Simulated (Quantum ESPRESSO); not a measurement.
# CdS (Hawleyite): band edges against volume

How do the gap and the masses of CdS (Hawleyite) follow its volume? The cell was relaxed beforehand at this level; its volume lies 3.5 % under that of the starting entry.

Main program and level: Quantum ESPRESSO 7.5; DFT LDA, scalar-relativistic, plane waves, GBRV ultrasoft pseudopotentials.

Report form: the programs' logs are mostly left out.

**1. Set-up**

Symmetry: F-43m, No. 216, cubic system. The conventional cell has a = 5.764 Å, b = 5.764 Å, c = 5.764 Å, α = 90.00°, β = 90.00°, γ = 90.00°. Nearest to Cd lie 4 S at 2.50 Å. Nearest to S lie 4 Cd at 2.50 Å. Farther neighbours and most contacts between anions are not listed.

**2. Ground state**

The ground state of the cell from which the strained cells are made.

File scf.in:

```
 &control
    calculation='scf',
    prefix='x',
    outdir='./tmp',
    pseudo_dir='./pseudo',
    tprnfor=.true.,
    tstress=.true.,
 /
 &system
    ibrav=0,
    nat=2,
    ntyp=2,
    ecutwfc=40.0,
    ecutrho=240.0,
    occupations='fixed',
    nbnd=11,
 /
 &electrons
    conv_thr=1.0d-12,
    mixing_beta=0.7,
    electron_maxstep=100,
 /
ATOMIC_SPECIES
 Cd    112.4140  Cd.upf
 S      32.0600  S.upf
CELL_PARAMETERS angstrom
     0.000000000    2.882158715    2.882158715
     2.882158715    0.000000000    2.882158715
     2.882158715    2.882158715    0.000000000
ATOMIC_POSITIONS crystal
 Cd     0.000000000   0.000000000   0.000000000
 S      0.750000000   0.750000000   0.750000000
K_POINTS automatic
 6 6 6 0 0 0
```

The run is started by

```console
$ OMP_NUM_THREADS=1 mpirun -n 4 pw.x -nk 4 -in scf.in > scf.out
```

Wall time 2.9 s (4 MPI ranks of Arm Neoverse V2, shared host); peak memory 0.08 GiB; 11 s of CPU time.

Numbers from this step:

- free energy: -1887.0751 eV
- energy per atom: -943.5375 eV
- volume per atom: 23.94 Å³
- pressure: -0.09300 GPa
- gap on the ground-state mesh: 0.9012 eV

At this level the gap is 0.90 eV on the k-mesh of the self-consistent run, which can miss the band edges.

**3. Cell, V/V0 = 1**

The unstrained member of the series.

scf.in, as its differences from that of step 2:

```diff
@@ -14,7 +14,8 @@
     ecutrho=240.0,
-    occupations='fixed',
-    nbnd=11,
+    occupations='smearing',
+    smearing='gaussian',
+    degauss=0.001,
  /
  &electrons
-    conv_thr=1.0d-12,
+    conv_thr=1.0d-10,
     mixing_beta=0.7,
```

The job ended after 2.5 s (4 MPI ranks; peak memory 0.08 GiB; 9.8 s of CPU time).

The pressure is -0.09 GPa.

The run ends at a pressure of -0.09 GPa.

**4. Band edges, V/V0 = 1**

Central differences along 13 directions give the curvature at each extremum. Two step lengths are used, which the caption names.

File bands.in:

```
 &control
  verbosity = 'high'
    calculation='bands',
    prefix='x',
    outdir='./tmp',
    pseudo_dir='./pseudo',
 /
 &system
  nbnd = 17
    ibrav=0,
    nat=2,
    ntyp=2,
    ecutwfc=40.0,
    ecutrho=240.0,
    occupations='smearing',
    smearing='gaussian',
    degauss=0.001,
 /
 &electrons
  diago_full_acc = .true.
  diago_thr_init = 1.0d-9
    conv_thr=1.0d-10,
    mixing_beta=0.7,
    electron_maxstep=100,
 /
ATOMIC_SPECIES
 Cd    112.4140  Cd.upf
 S      32.0600  S.upf
CELL_PARAMETERS angstrom
     0.000000000    2.882158715    2.882158715
     2.882158715    0.000000000    2.882158715
     2.882158715    2.882158715    0.000000000
ATOMIC_POSITIONS crystal
 Cd     0.000000000   0.000000000   0.000000000
 S      0.750000000   0.750000000   0.750000000
K_POINTS crystal
 106
   0.000000000  0.000000000  0.000000000 1
   0.000000000  0.003669678  0.003669678 1
   0.003669678  0.000000000  0.003669678 1
   0.003669678  0.003669678  0.000000000 1
   0.002594855  0.002594855  0.005189709 1
  -0.002594855  0.002594855  0.000000000 1
   0.002594855  0.005189709  0.002594855 1
  -0.002594855  0.000000000  0.002594855 1
      [... 98 more points cut here ...]
```

The run is started by

```console
$ OMP_NUM_THREADS=1 mpirun -n 4 pw.x -nk 4 -in bands.in > bands.out
```

Wall time 9.3 s (4 MPI ranks); peak memory 0.08 GiB; 37 s of CPU time.

Principal masses from central differences at 0.008 and 0.03 1/Å; none where several bands meet, where no mass tensor could be fitted or where the gap at the point is too small for a parabola; 0.04 and 0.08 1/Å away from Γ, extrapolated to zero step, since the plane-wave count jumps with k. Band extrema:

```
      band  point  k1  k2  k3  valleys in the zone  degeneracy  E - E_VBM (eV)  direct gap there (eV)  m1 (m_e)  m2 (m_e)  m3 (m_e)  DOS mass of one valley (m_e)  conductivity mass (m_e)  non-parabolicity (1/eV)
conduction      Γ   0   0   0                    1           1          0.9012                 0.9012     0.101     0.101     0.101                         0.101                    0.101                      1.1
   valence      Γ   0   0   0                    1           3               0                 0.9012         -         -         -                             -                        -                        -
```

The gap is 0.901 eV. Spin–orbit coupling, left out, would remix the top valence bands.

**5. Cell, V/V0 = 0.98**

The volume is imposed; shape and ions relax where symmetry leaves them free.

The cell differs from the one that the last finished run ended in (a 4.076 → 4.049 Å, b 4.076 → 4.049 Å, c 4.076 → 4.049 Å).

scf.in, as its differences from that of step 3:

```diff
@@ -27,5 +27,5 @@
 CELL_PARAMETERS angstrom
-     0.000000000    2.882158715    2.882158715
-     2.882158715    0.000000000    2.882158715
-     2.882158715    2.882158715    0.000000000
+     0.000000000    2.862814785    2.862814785
+     2.862814785    0.000000000    2.862814785
+     2.862814785    2.862814785    0.000000000
 ATOMIC_POSITIONS crystal
```

The run is started by

```console
$ OMP_NUM_THREADS=1 mpirun -n 4 pw.x -nk 4 -in scf.in > scf.out
```

The job ended after 2.5 s (4 MPI ranks; peak memory 0.18 GiB; 9.7 s of CPU time).

The pressure is 1.35 GPa.

The run ends at a pressure of 1.35 GPa.

**6. Band edges, V/V0 = 0.98**

File bands.in:

```
 &control
  verbosity = 'high'
    calculation='bands',
    prefix='x',
    outdir='./tmp',
    pseudo_dir='./pseudo',
 /
 &system
  nbnd = 17
    ibrav=0,
    nat=2,
    ntyp=2,
    ecutwfc=40.0,
    ecutrho=240.0,
    occupations='smearing',
    smearing='gaussian',
    degauss=0.001,
 /
 &electrons
  diago_full_acc = .true.
  diago_thr_init = 1.0d-9
    conv_thr=1.0d-10,
    mixing_beta=0.7,
    electron_maxstep=100,
 /
ATOMIC_SPECIES
 Cd    112.4140  Cd.upf
 S      32.0600  S.upf
CELL_PARAMETERS angstrom
     0.000000000    2.862814785    2.862814785
     2.862814785    0.000000000    2.862814785
     2.862814785    2.862814785    0.000000000
ATOMIC_POSITIONS crystal
 Cd     0.000000000   0.000000000   0.000000000
 S      0.750000000   0.750000000   0.750000000
K_POINTS crystal
 106
   0.000000000  0.000000000  0.000000000 1
   0.000000000  0.003645049  0.003645049 1
   0.003645049  0.000000000  0.003645049 1
   0.003645049  0.003645049  0.000000000 1
   0.002577439  0.002577439  0.005154878 1
  -0.002577439  0.002577439  0.000000000 1
   0.002577439  0.005154878  0.002577439 1
  -0.002577439  0.000000000  0.002577439 1
      [... 98 more points cut here ...]
```

The run is started by

```console
$ OMP_NUM_THREADS=1 mpirun -n 4 pw.x -nk 4 -in bands.in > bands.out
```

Wall time 9.3 s (4 MPI ranks); peak memory 0.18 GiB.

Principal masses from central differences at 0.008 and 0.03 1/Å; none where several bands meet, where no mass tensor could be fitted or where the gap at the point is too small for a parabola; 0.04 and 0.08 1/Å away from Γ, extrapolated to zero step, since the plane-wave count jumps with k. Band extrema:

| band | point | k1 | k2 | k3 | valleys in the zone | degeneracy | E - E_VBM (eV) | direct gap there (eV) | m1 (m_e) | m2 (m_e) | m3 (m_e) | DOS mass of one valley (m_e) | conductivity mass (m_e) | non-parabolicity (1/eV) |
| --- | --- | --- | --- | --- | --- | --- | --- | --- | --- | --- | --- | --- | --- | --- |
| conduction | Γ | 0 | 0 | 0 | 1 | 1 | 0.9413 | 0.9413 | 0.104 | 0.104 | 0.104 | 0.104 | 0.104 | 1.1 |
| valence | Γ | 0 | 0 | 0 | 1 | 3 | 0 | 0.9413 | - | - | - | - | - | - |

The gap is 0.941 eV, +40 meV against the first member of the series.

**7. Cell, V/V0 = 1.02**

The cell differs from the one that the last finished run ended in (a 4.049 → 4.103 Å, b 4.049 → 4.103 Å, c 4.049 → 4.103 Å).

scf.in, as its differences from that of step 5:

```diff
@@ -27,5 +27,5 @@
 CELL_PARAMETERS angstrom
-     0.000000000    2.862814785    2.862814785
-     2.862814785    0.000000000    2.862814785
-     2.862814785    2.862814785    0.000000000
+     0.000000000    2.901246415    2.901246415
+     2.901246415    0.000000000    2.901246415
+     2.901246415    2.901246415    0.000000000
 ATOMIC_POSITIONS crystal
```

The run is started by

```console
$ OMP_NUM_THREADS=1 mpirun -n 4 pw.x -nk 4 -in scf.in > scf.out
```

Run time: 2.5 s. Hardware: 4 MPI ranks; peak memory 0.18 GiB.

The pressure is -1.39 GPa.

The run ends at a pressure of -1.39 GPa.

**8. Band edges, V/V0 = 1.02**

File bands.in:

```
 &control
  verbosity = 'high'
    calculation='bands',
    prefix='x',
    outdir='./tmp',
    pseudo_dir='./pseudo',
 /
 &system
  nbnd = 17
    ibrav=0,
    nat=2,
    ntyp=2,
    ecutwfc=40.0,
    ecutrho=240.0,
    occupations='smearing',
    smearing='gaussian',
    degauss=0.001,
 /
 &electrons
  diago_full_acc = .true.
  diago_thr_init = 1.0d-9
    conv_thr=1.0d-10,
    mixing_beta=0.7,
    electron_maxstep=100,
 /
ATOMIC_SPECIES
 Cd    112.4140  Cd.upf
 S      32.0600  S.upf
CELL_PARAMETERS angstrom
     0.000000000    2.901246415    2.901246415
     2.901246415    0.000000000    2.901246415
     2.901246415    2.901246415    0.000000000
ATOMIC_POSITIONS crystal
 Cd     0.000000000   0.000000000   0.000000000
 S      0.750000000   0.750000000   0.750000000
K_POINTS crystal
 106
   0.000000000  0.000000000  0.000000000 1
   0.000000000  0.003693982  0.003693982 1
   0.003693982  0.000000000  0.003693982 1
   0.003693982  0.003693982  0.000000000 1
   0.002612039  0.002612039  0.005224079 1
  -0.002612039  0.002612039  0.000000000 1
   0.002612039  0.005224079  0.002612039 1
  -0.002612039  0.000000000  0.002612039 1
      [... 98 more points cut here ...]
```

The run is started by

```console
$ OMP_NUM_THREADS=1 mpirun -n 4 pw.x -nk 4 -in bands.in > bands.out
```

It took 9.3 s on 4 MPI ranks; peak memory 0.18 GiB.

Principal masses from central differences at 0.008 and 0.03 1/Å; none where several bands meet, where no mass tensor could be fitted or where the gap at the point is too small for a parabola; 0.04 and 0.08 1/Å away from Γ, extrapolated to zero step, since the plane-wave count jumps with k. Band extrema:

```csv
band,point,k1,k2,k3,valleys in the zone,degeneracy,E - E_VBM (eV),direct gap there (eV),m1 (m_e),m2 (m_e),m3 (m_e),DOS mass of one valley (m_e),conductivity mass (m_e),non-parabolicity (1/eV)
conduction,Γ,0,0,0,1,1,0.8611,0.8611,0.0974,0.0974,0.0974,0.0974,0.0974,1.1
valence,Γ,0,0,0,1,3,0,0.8611,-,-,-,-,-,-
```

The gap is 0.861 eV, -40 meV against the first member of the series.

**9. Cell, V/V0 = 0.96**

The cell differs from the one that the last finished run ended in (a 4.103 → 4.021 Å, b 4.103 → 4.021 Å, c 4.103 → 4.021 Å).

scf.in, as its differences from that of step 7:

```diff
@@ -27,5 +27,5 @@
 CELL_PARAMETERS angstrom
-     0.000000000    2.901246415    2.901246415
-     2.901246415    0.000000000    2.901246415
-     2.901246415    2.901246415    0.000000000
+     0.000000000    2.843205849    2.843205849
+     2.843205849    0.000000000    2.843205849
+     2.843205849    2.843205849    0.000000000
 ATOMIC_POSITIONS crystal
```

The run is started by

```console
$ OMP_NUM_THREADS=1 mpirun -n 4 pw.x -nk 4 -in scf.in > scf.out
```

It took 2.6 s on 4 MPI ranks; peak memory 0.18 GiB.

The pressure is 2.98 GPa.

The run ends at a pressure of 2.98 GPa.

**10. Band edges, V/V0 = 0.96**

File bands.in:

```
 &control
  verbosity = 'high'
    calculation='bands',
    prefix='x',
    outdir='./tmp',
    pseudo_dir='./pseudo',
 /
 &system
  nbnd = 17
    ibrav=0,
    nat=2,
    ntyp=2,
    ecutwfc=40.0,
    ecutrho=240.0,
    occupations='smearing',
    smearing='gaussian',
    degauss=0.001,
 /
 &electrons
  diago_full_acc = .true.
  diago_thr_init = 1.0d-9
    conv_thr=1.0d-10,
    mixing_beta=0.7,
    electron_maxstep=100,
 /
ATOMIC_SPECIES
 Cd    112.4140  Cd.upf
 S      32.0600  S.upf
CELL_PARAMETERS angstrom
     0.000000000    2.843205849    2.843205849
     2.843205849    0.000000000    2.843205849
     2.843205849    2.843205849    0.000000000
ATOMIC_POSITIONS crystal
 Cd     0.000000000   0.000000000   0.000000000
 S      0.750000000   0.750000000   0.750000000
K_POINTS crystal
 106
   0.000000000  0.000000000  0.000000000 1
   0.000000000  0.003620082  0.003620082 1
   0.003620082  0.000000000  0.003620082 1
   0.003620082  0.003620082  0.000000000 1
   0.002559785  0.002559785  0.005119569 1
  -0.002559785  0.002559785  0.000000000 1
   0.002559785  0.005119569  0.002559785 1
  -0.002559785  0.000000000  0.002559785 1
      [... 98 more points cut here ...]
```

The run is started by

```console
$ OMP_NUM_THREADS=1 mpirun -n 4 pw.x -nk 4 -in bands.in > bands.out
```

Wall time 9.5 s (4 MPI ranks); peak memory 0.18 GiB; 38 s of CPU time.

Principal masses from central differences at 0.008 and 0.03 1/Å; none where several bands meet, where no mass tensor could be fitted or where the gap at the point is too small for a parabola; 0.04 and 0.08 1/Å away from Γ, extrapolated to zero step, since the plane-wave count jumps with k. Band extrema:

| band | point | k1 | k2 | k3 | valleys in the zone | degeneracy | E - E_VBM (eV) | direct gap there (eV) | m1 (m_e) | m2 (m_e) | m3 (m_e) | DOS mass of one valley (m_e) | conductivity mass (m_e) | non-parabolicity (1/eV) |
| --- | --- | --- | --- | --- | --- | --- | --- | --- | --- | --- | --- | --- | --- | --- |
| conduction | Γ | 0 | 0 | 0 | 1 | 1 | 0.9815 | 0.9815 | 0.107 | 0.107 | 0.107 | 0.107 | 0.107 | 1 |
| valence | Γ | 0 | 0 | 0 | 1 | 3 | 0 | 0.9815 | - | - | - | - | - | - |

The gap is 0.982 eV, +80 meV against the first member of the series.

**11. Cell, V/V0 = 1.04**

The cell differs from the one that the last finished run ended in (a 4.021 → 4.130 Å, b 4.021 → 4.130 Å, c 4.021 → 4.130 Å).

scf.in, as its differences from that of step 9:

```diff
@@ -27,5 +27,5 @@
 CELL_PARAMETERS angstrom
-     0.000000000    2.843205849    2.843205849
-     2.843205849    0.000000000    2.843205849
-     2.843205849    2.843205849    0.000000000
+     0.000000000    2.920086205    2.920086205
+     2.920086205    0.000000000    2.920086205
+     2.920086205    2.920086205    0.000000000
 ATOMIC_POSITIONS crystal
```

The run is started by

```console
$ OMP_NUM_THREADS=1 mpirun -n 4 pw.x -nk 4 -in scf.in > scf.out
```

Wall time 2.5 s (4 MPI ranks); peak memory 0.18 GiB; 9.9 s of CPU time.

The pressure is -2.54 GPa.

The run ends at a pressure of -2.54 GPa.

**12. Band edges, V/V0 = 1.04**

File bands.in:

```
 &control
  verbosity = 'high'
    calculation='bands',
    prefix='x',
    outdir='./tmp',
    pseudo_dir='./pseudo',
 /
 &system
  nbnd = 17
    ibrav=0,
    nat=2,
    ntyp=2,
    ecutwfc=40.0,
    ecutrho=240.0,
    occupations='smearing',
    smearing='gaussian',
    degauss=0.001,
 /
 &electrons
  diago_full_acc = .true.
  diago_thr_init = 1.0d-9
    conv_thr=1.0d-10,
    mixing_beta=0.7,
    electron_maxstep=100,
 /
ATOMIC_SPECIES
 Cd    112.4140  Cd.upf
 S      32.0600  S.upf
CELL_PARAMETERS angstrom
     0.000000000    2.920086205    2.920086205
     2.920086205    0.000000000    2.920086205
     2.920086205    2.920086205    0.000000000
ATOMIC_POSITIONS crystal
 Cd     0.000000000   0.000000000   0.000000000
 S      0.750000000   0.750000000   0.750000000
K_POINTS crystal
 106
   0.000000000  0.000000000  0.000000000 1
   0.000000000  0.003717969  0.003717969 1
   0.003717969  0.000000000  0.003717969 1
   0.003717969  0.003717969  0.000000000 1
   0.002629001  0.002629001  0.005258003 1
  -0.002629001  0.002629001  0.000000000 1
   0.002629001  0.005258003  0.002629001 1
  -0.002629001  0.000000000  0.002629001 1
      [... 98 more points cut here ...]
```

The run is started by

```console
$ OMP_NUM_THREADS=1 mpirun -n 4 pw.x -nk 4 -in bands.in > bands.out
```

Elapsed: 9.5 s, on 4 MPI ranks; peak memory 0.18 GiB.

Principal masses from central differences at 0.008 and 0.03 1/Å; none where several bands meet, where no mass tensor could be fitted or where the gap at the point is too small for a parabola; 0.04 and 0.08 1/Å away from Γ, extrapolated to zero step, since the plane-wave count jumps with k. Band extrema:

```
      band  point  k1  k2  k3  valleys in the zone  degeneracy  E - E_VBM (eV)  direct gap there (eV)  m1 (m_e)  m2 (m_e)  m3 (m_e)  DOS mass of one valley (m_e)  conductivity mass (m_e)  non-parabolicity (1/eV)
conduction      Γ   0   0   0                    1           1          0.8213                 0.8213     0.094     0.094     0.094                         0.094                    0.094                      1.2
   valence      Γ   0   0   0                    1           3               0                 0.8213         -         -         -                             -                        -                        -
```

The gap is 0.821 eV, -80 meV against the first member of the series.

**13. Cell, V/V0 = 0.94**

The cell differs from the one that the last finished run ended in (a 4.130 → 3.993 Å, b 4.130 → 3.993 Å, c 4.130 → 3.993 Å).

scf.in, as its differences from that of step 11:

```diff
@@ -27,5 +27,5 @@
 CELL_PARAMETERS angstrom
-     0.000000000    2.920086205    2.920086205
-     2.920086205    0.000000000    2.920086205
-     2.920086205    2.920086205    0.000000000
+     0.000000000    2.823322640    2.823322640
+     2.823322640    0.000000000    2.823322640
+     2.823322640    2.823322640    0.000000000
 ATOMIC_POSITIONS crystal
```

The run is started by

```console
$ OMP_NUM_THREADS=1 mpirun -n 4 pw.x -nk 4 -in scf.in > scf.out
```

Elapsed: 2.6 s, on 4 MPI ranks; peak memory 0.18 GiB.

The pressure is 4.79 GPa.

The run ends at a pressure of 4.79 GPa.

**14. Band edges, V/V0 = 0.94**

File bands.in:

```
 &control
  verbosity = 'high'
    calculation='bands',
    prefix='x',
    outdir='./tmp',
    pseudo_dir='./pseudo',
 /
 &system
  nbnd = 17
    ibrav=0,
    nat=2,
    ntyp=2,
    ecutwfc=40.0,
    ecutrho=240.0,
    occupations='smearing',
    smearing='gaussian',
    degauss=0.001,
 /
 &electrons
  diago_full_acc = .true.
  diago_thr_init = 1.0d-9
    conv_thr=1.0d-10,
    mixing_beta=0.7,
    electron_maxstep=100,
 /
ATOMIC_SPECIES
 Cd    112.4140  Cd.upf
 S      32.0600  S.upf
CELL_PARAMETERS angstrom
     0.000000000    2.823322640    2.823322640
     2.823322640    0.000000000    2.823322640
     2.823322640    2.823322640    0.000000000
ATOMIC_POSITIONS crystal
 Cd     0.000000000   0.000000000   0.000000000
 S      0.750000000   0.750000000   0.750000000
K_POINTS crystal
 106
   0.000000000  0.000000000  0.000000000 1
   0.000000000  0.003594766  0.003594766 1
   0.003594766  0.000000000  0.003594766 1
   0.003594766  0.003594766  0.000000000 1
   0.002541883  0.002541883  0.005083767 1
  -0.002541883  0.002541883  0.000000000 1
   0.002541883  0.005083767  0.002541883 1
  -0.002541883  0.000000000  0.002541883 1
      [... 98 more points cut here ...]
```

The run is started by

```console
$ OMP_NUM_THREADS=1 mpirun -n 4 pw.x -nk 4 -in bands.in > bands.out
```

Elapsed: 9.2 s, on 4 MPI ranks; peak memory 0.18 GiB.

Principal masses from central differences at 0.008 and 0.03 1/Å; none where several bands meet, where no mass tensor could be fitted or where the gap at the point is too small for a parabola; 0.04 and 0.08 1/Å away from Γ, extrapolated to zero step, since the plane-wave count jumps with k. Band extrema:

```
      band  point  k1  k2  k3  valleys in the zone  degeneracy  E - E_VBM (eV)  direct gap there (eV)  m1 (m_e)  m2 (m_e)  m3 (m_e)  DOS mass of one valley (m_e)  conductivity mass (m_e)  non-parabolicity (1/eV)
conduction      Γ   0   0   0                    1           1           1.022                  1.022     0.111     0.111     0.111                         0.111                    0.111                     0.98
   valence      Γ   0   0   0                    1           3               0                  1.022         -         -         -                             -                        -                        -
```

The gap is 1.022 eV, +120 meV against the first member of the series.

**15. Cell, V/V0 = 1.06**

The cell differs from the one that the last finished run ended in (a 3.993 → 4.156 Å, b 3.993 → 4.156 Å, c 3.993 → 4.156 Å).

scf.in, as its differences from that of step 13:

```diff
@@ -27,5 +27,5 @@
 CELL_PARAMETERS angstrom
-     0.000000000    2.823322640    2.823322640
-     2.823322640    0.000000000    2.823322640
-     2.823322640    2.823322640    0.000000000
+     0.000000000    2.938685982    2.938685982
+     2.938685982    0.000000000    2.938685982
+     2.938685982    2.938685982    0.000000000
 ATOMIC_POSITIONS crystal
```

The run is started by

```console
$ OMP_NUM_THREADS=1 mpirun -n 4 pw.x -nk 4 -in scf.in > scf.out
```

It took 2.5 s on 4 MPI ranks; peak memory 0.18 GiB.

The pressure is -3.57 GPa.

The run ends at a pressure of -3.57 GPa.

(Part 1 of 2 ends here.)

[Launcher and loader lines and one remark on files are left out of these logs.]

[Logs are printed without paths, hosts, clocks, repeated set-up lines and the standing remarks that a program may print on its own settings, such as how far it seeks lower states.]

[Hosts, paths, dates, database ids (printed as entryN), source tags and the programs' standing remarks are cut or masked in the printed files.]
